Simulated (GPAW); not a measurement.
# Near-edge structure at the Cl K edge of RbCl (Pm-3m)

How does the Cl K edge of RbCl (Pm-3m) move when the bonds are compressed or stretched?

Method: X-ray absorption from dipole matrix elements to empty bands, plane-wave PAW LDA, in GPAW 26.7.0.

### Step 1. The structure

The structure is cubic, space group Pm-3m (No. 221). Conventional cell: a = 3.740 Å, b = 3.740 Å, c = 3.740 Å, α = 90.00°, β = 90.00°, γ = 90.00°. Nearest to Rb lie 8 Cl at 3.24 Å. Nearest to Cl lie 8 Rb at 3.24 Å. Farther neighbours and most contacts between anions are not listed.

Structure file:

```cif
data_structure
_symmetry_space_group_name_H-M 'P 1'
_symmetry_Int_Tables_number 1
_cell_length_a 3.7400
_cell_length_b 3.7400
_cell_length_c 3.7400
_cell_angle_alpha 90.000
_cell_angle_beta 90.000
_cell_angle_gamma 90.000
_cell_volume 52.31
loop_
_atom_site_label
_atom_site_type_symbol
_atom_site_fract_x
_atom_site_fract_y
_atom_site_fract_z
_atom_site_occupancy
Rb1 Rb 0.00000 0.00000 0.00000 1
Cl2 Cl 0.50000 0.50000 0.50000 1
```

### Step 2. The field without a hole

The ground state comes first: it tells whether the system has a gap, which decides how the excited electron is treated.

scf.py

```python
import numpy as np
from ase import Atoms
from ase.parallel import parprint, paropen
from gpaw import GPAW, PW, FermiDirac, Mixer, MixerDif, setup_paths
from gpaw.test import gen
setup_paths.insert(0, '.')
gen('Cl', name='nch1s', xcname='LDA', corehole=(1, 0, 0), write_xml=True)
from gpaw.mpi import world
world.barrier()

atoms = Atoms('RbCl',
    cell=[[3.74, 0, 0],
     [0, 3.74, 0],
     [0, 0, 3.74]],
    scaled_positions=[[0, 0, 0],
     [0.5, 0.5, 0.5]],
    pbc=True)
atoms.calc = calc = GPAW(legacy_gpaw=True, mode=PW(430), xc='LDA', setups={1: 'nch1s'},
    kpts={'size': (7, 7, 7), 'gamma': True}, occupations=FermiDirac(0.05),
    charge=0, mixer=Mixer(0.1, 5, 50), maxiter=150,
    convergence={'density': 0.0001}, txt='scf.txt')
energy = atoms.get_potential_energy() + calc.get_reference_energy()
ef = calc.get_fermi_level()
out = dict(energy=energy, fermi=ef, forces=atoms.get_forces().tolist())
parprint(f'all-electron energy {energy:.4f} eV, Fermi level {ef:.4f} eV')
ev = np.array([[calc.get_eigenvalues(k, s) for k in range(len(calc.get_ibz_k_points()))] for s in range(calc.get_number_of_spins())])
out['homo'], out['lumo'], out['counts'] = ev[ev < ef].max(), ev[ev > ef].min(), sorted(set((ev < ef).sum((0, 2)).tolist()))
out['filled'] = (ev[:, 0] < ef).sum(1).tolist()
import json
with paropen('out.json', 'w') as f:
    json.dump(out, f)
```

Command:

```sh
$ OMP_NUM_THREADS=1 mpirun -n 2 gpaw python scf.py
```

Numbers of over 12 decimals in the logs are rounded to 6 here.

Output:

```text
Input parameters:
  convergence: {density: 0.0001}
  kpts: {gamma: True,
         size: (7, 7, 7)}
  maxiter: 150
  mixer: {backend: pulay,
          beta: 0.1,
          method: separate,
          nmaxold: 5,
          weight: 50}
  mode: {ecut: 430.0,
         name: pw}
  occupations: {fixmagmom: False,
                name: fermi-dirac,
                width: 0.05}
  setups: {1: nch1s}

Initialize ...

[... PAW data sets ...]

Reference energy: -93525.886347  # eV

Spin-paired calculation

[... convergence settings ...]
Symmetries present (total): 48
  [... symmetry matrices ...]

343 k-points: 7 x 7 x 7 Monkhorst-Pack grid
20 k-points in the irreducible part of the Brillouin zone
       k-points in crystal coordinates                weights
   0:     0.00000000    0.00000000    0.00000000          1/343
   1:     0.14285714    0.00000000    0.00000000          6/343
   2:     0.14285714    0.14285714    0.00000000         12/343
   3:     0.14285714    0.14285714    0.14285714          8/343
   4:     0.28571429    0.00000000    0.00000000          6/343
   5:     0.28571429    0.14285714    0.00000000         24/343
   6:     0.28571429    0.14285714    0.14285714         24/343
   7:     0.28571429    0.28571429    0.00000000         12/343
   8:     0.28571429    0.28571429    0.14285714         24/343
   9:     0.28571429    0.28571429    0.28571429          8/343
          ...
  19:     0.42857143    0.42857143    0.42857143          8/343

Wave functions: Plane wave expansion
  Cutoff energy: 430.000 eV
  Number of coefficients (min, max): 1021, 1069
  Pulay-stress correction: 0.000000 eV/Ang^3 (de/decut=0.000000)
  Using FFTW library
  Wavefunction extrapolation:
    Improved wavefunction reuse through dual PAW basis

Occupation numbers: Fermi-Dirac:
  width: 0.0500  # eV

Eigensolver
   Davidson(niter=2)

Densities:
  Coarse grid: 18*18*18 grid
  Fine grid: 36*36*36 grid
  Total Charge: 0.000000

Density mixing:
  Method: separate
  Backend: pulay
  Linear mixing parameter: 0.1
  old densities: 5
  Width of damping distribution: 1.1
  Damping of long wavelength oscillations: 50

[... Hamiltonian set-up ...]
Number of atoms: 2
Number of atomic orbitals: 9
Number of bands in calculation: 9
Number of valence electrons: 16
Bands to converge: occupied

... initialized

Initializing position-dependent things.

Density initialized from atomic densities
Creating initial wave functions:
  9 bands from LCAO basis set

Positions:
   0 Rb     0.000000    0.000000    0.000000    ( 0.0000,  0.0000,  0.0000)
   1 Cl     1.870000    1.870000    1.870000    ( 0.0000,  0.0000,  0.0000)

Unit cell:
           periodic     x           y           z      points  spacing
  1. axis:    yes    3.740000    0.000000    0.000000    18     0.2078
  2. axis:    yes    0.000000    3.740000    0.000000    18     0.2078
  3. axis:    yes    0.000000    0.000000    3.740000    18     0.2078

  Lengths:   3.740000   3.740000   3.740000
  Angles:   90.000000  90.000000  90.000000

Effective grid spacing dv^(1/3) = 0.2078

iter:   1    -7.435457
iter:   2    -7.355114   -2.01  -1.34
iter:   3    -7.233150   -2.03  -1.43
iter:   4    -7.215915   -2.23  -1.63
iter:   5    -7.210915   -3.05  -1.84
iter:   6    -7.210538c  -4.93  -2.56
iter:   7    -7.210299c  -3.85  -2.67
iter:   8    -7.210133c  -4.68  -2.91
iter:   9    -7.210131c  -5.80  -3.45
iter:  10    -7.210129c  -6.39  -3.46
iter:  11    -7.210129c  -7.32  -4.59c
iter:  12    -7.210129c  -8.35c -4.63c

Converged after 12 iterations.

Dipole moment: (-0.000000, -0.000000, -0.000000) |e|*Ang

Energy contributions relative to reference atoms: (reference = -93525.886347)

Kinetic:         +9.749906
Potential:       -8.430824
External:        +0.000000
XC:              -8.475289
Entropy (-ST):   +0.000000
Local:           -0.053921
SIC:             +0.000000
--------------------------
Free energy:     -7.210129
Extrapolated:    -7.210129

Showing only first 2 kpts
 Kpt  Band  Eigenvalues  Occupancy
  0     6      1.98449    2.00000
  0     7      1.98449    2.00000
  0     8      7.35168    0.00000

  1     6      1.94258    2.00000
  1     7      1.94258    2.00000
  1     8      7.93660    0.00000

Fermi level: 4.25249

Gap: 5.335 eV
Transition (v -> c):
  (s=0, k=16, n=7, [0.43, 0.43, 0.00]) -> (s=0, k=0, n=8, [0.00, 0.00, 0.00])
Direct/indirect transitions are different
Direct gap: 5.367 eV
Transition at: (s=0, k=0, n=7, [0.00, 0.00, 0.00])

Forces in eV/Ang:
  0 Rb    0.00000    0.00000    0.00000
  1 Cl    0.00000    0.00000    0.00000
Scalar-relativistic atomic LDA calculation for Cl (Chlorine, Z=17)
Core hole in 1s state (1s occupation: 2.0)
450 radial gridpoints.
|------------------------------------------------|
|------------------------------------------------|
[... the atom generator's iteration count ...]

Energy contributions:
-------------------------
Kinetic:     +461.711596
XC:           -26.712365
Potential:   -895.068763
-------------------------
Total:       -460.069532

state      eigenvalue         ekin         rmax
-----------------------------------------------
1s^2.0 :  -100.742161   137.761138        0.060
2s^2.0 :    -9.249220    21.499282        0.363
2p^6.0 :    -7.042117    20.643037        0.301
3s^2.0 :    -0.760282     3.449200        1.278
3p^5.0 :    -0.319739     2.486826        1.424
-----------------------------------------------
(units: Bohr and Hartree)

Generating PAW setup
Kinetic energy of the core from tauc = 443.785911
Cutoffs:
rc(s)=1.500
rc(p)=1.500
rc(d)=1.500
rc(vbar)=1.350
rc(comp)=1.500
rc(nct)=1.500

Kinetic energy of the core states: 442.379064
Charge: 0.0
Core electrons: 10.0
Valence electrons: 7.0
Pseudo-core charge: 0.174518
Shape function alpha=4.444
Pseudo-electron charge 7.502891
state    eigenvalue         norm
--------------------------------
3s(2) :    -0.760282     1.143215
*s    :     0.239718
3p(5) :    -0.319739     1.008389
*p    :     0.680261
*d    :     0.000000
--------------------------------

Diagonalizing with gridspacing h=0.050

state   all-electron     PAW
-------------------------------
3s:      -0.760282    -0.760987
3p:      -0.319739    -0.320416
*d:                    0.046341
*f:                    0.076040
-------------------------------
all-electron energy -93533.0965 eV, Fermi level 4.2525 eV
```

Run time: 4.5 s. Hardware: 2 MPI ranks of Arm Neoverse V1, shared host; peak memory 0.16 GiB.

The mesh shows a gap of 5.34 eV, so the hole is first treated in a charged cell, without the excited electron.

### Step 3. Reference energy of the supercell

The photon energy needs a difference of total energies, so the cell and mesh of the coming hole run are first run without a hole.

Changes to scf.py since step 2:

```diff
@@ -10,11 +10,17 @@
 
-atoms = Atoms('RbCl',
-    cell=[[3.74, 0, 0],
-     [0, 3.74, 0],
-     [0, 0, 3.74]],
+atoms = Atoms('Rb4Cl4',
+    cell=[[3.74, 3.74, 3.74],
+     [-3.74, 3.74, -3.74],
+     [-3.74, -3.74, 3.74]],
     scaled_positions=[[0, 0, 0],
-     [0.5, 0.5, 0.5]],
+     [0, 0.5, 0.5],
+     [0.5, 0, 0.5],
+     [0.5, 0.5, 0],
+     [0.5, 0, 0],
+     [0.5, 0.5, 0.5],
+     [0, 0, 0.5],
+     [0, 0.5, 0]],
     pbc=True)
-atoms.calc = calc = GPAW(legacy_gpaw=True, mode=PW(430), xc='LDA', setups={1: 'nch1s'},
-    kpts={'size': (7, 7, 7), 'gamma': True}, occupations=FermiDirac(0.05),
+atoms.calc = calc = GPAW(legacy_gpaw=True, mode=PW(430), xc='LDA', setups={4: 'nch1s'},
+    kpts={'size': (4, 4, 4), 'gamma': True}, occupations=FermiDirac(0.02),
     charge=0, mixer=Mixer(0.1, 5, 50), maxiter=150,
```

Output:

```text
Input parameters:
  convergence: {density: 0.0001}
  kpts: {gamma: True,
         size: (4, 4, 4)}
  maxiter: 150
  mixer: {backend: pulay,
          beta: 0.1,
          method: separate,
          nmaxold: 5,
          weight: 50}
  mode: {ecut: 430.0,
         name: pw}
  occupations: {fixmagmom: False,
                name: fermi-dirac,
                width: 0.02}
  setups: {4: nch1s}

Initialize ...

[...]
3s(2) :    -0.760282     1.143215
*s    :     0.239718
3p(5) :    -0.319739     1.008389
*p    :     0.680261
*d    :     0.000000
--------------------------------

Diagonalizing with gridspacing h=0.050

state   all-electron     PAW
-------------------------------
3s:      -0.760282    -0.760987
3p:      -0.319739    -0.320416
*d:                    0.046341
*f:                    0.076040
-------------------------------
all-electron energy -374132.3861 eV, Fermi level 4.2525 eV
[key lines of the parts left out:]
Converged after 12 iterations.
Dipole moment: (0.000000, 0.000000, 0.000000) |e|*Ang
Free energy:    -28.840701
Fermi level: 4.25248
```

It took 19 s on 2 MPI ranks; peak memory 0.24 GiB; 37 s of CPU time.

Reference energy: -374132.386 eV with the cores included.

[end of part 1 of 3]

[Banner, clock and machine lines of the logs are left out without a mark of their own.]

[Logs are printed without paths, hosts, clocks, repeated set-up lines and the standing remarks that a program may print on its own settings, such as how far it seeks lower states.]

[Hosts, paths, dates, database ids (printed as entryN), source tags and the programs' standing remarks are cut or masked in the printed files.]

[Lists of maxima count a maximum above −3 eV only where it reaches 4 % of the highest in the window and stands out from its surroundings by 2 % of it (1.5 % where it reaches 55 %); shoulders and weaker maxima are passed over, and of the rest the first, up to two pre-edge ones and the few strongest are named.]
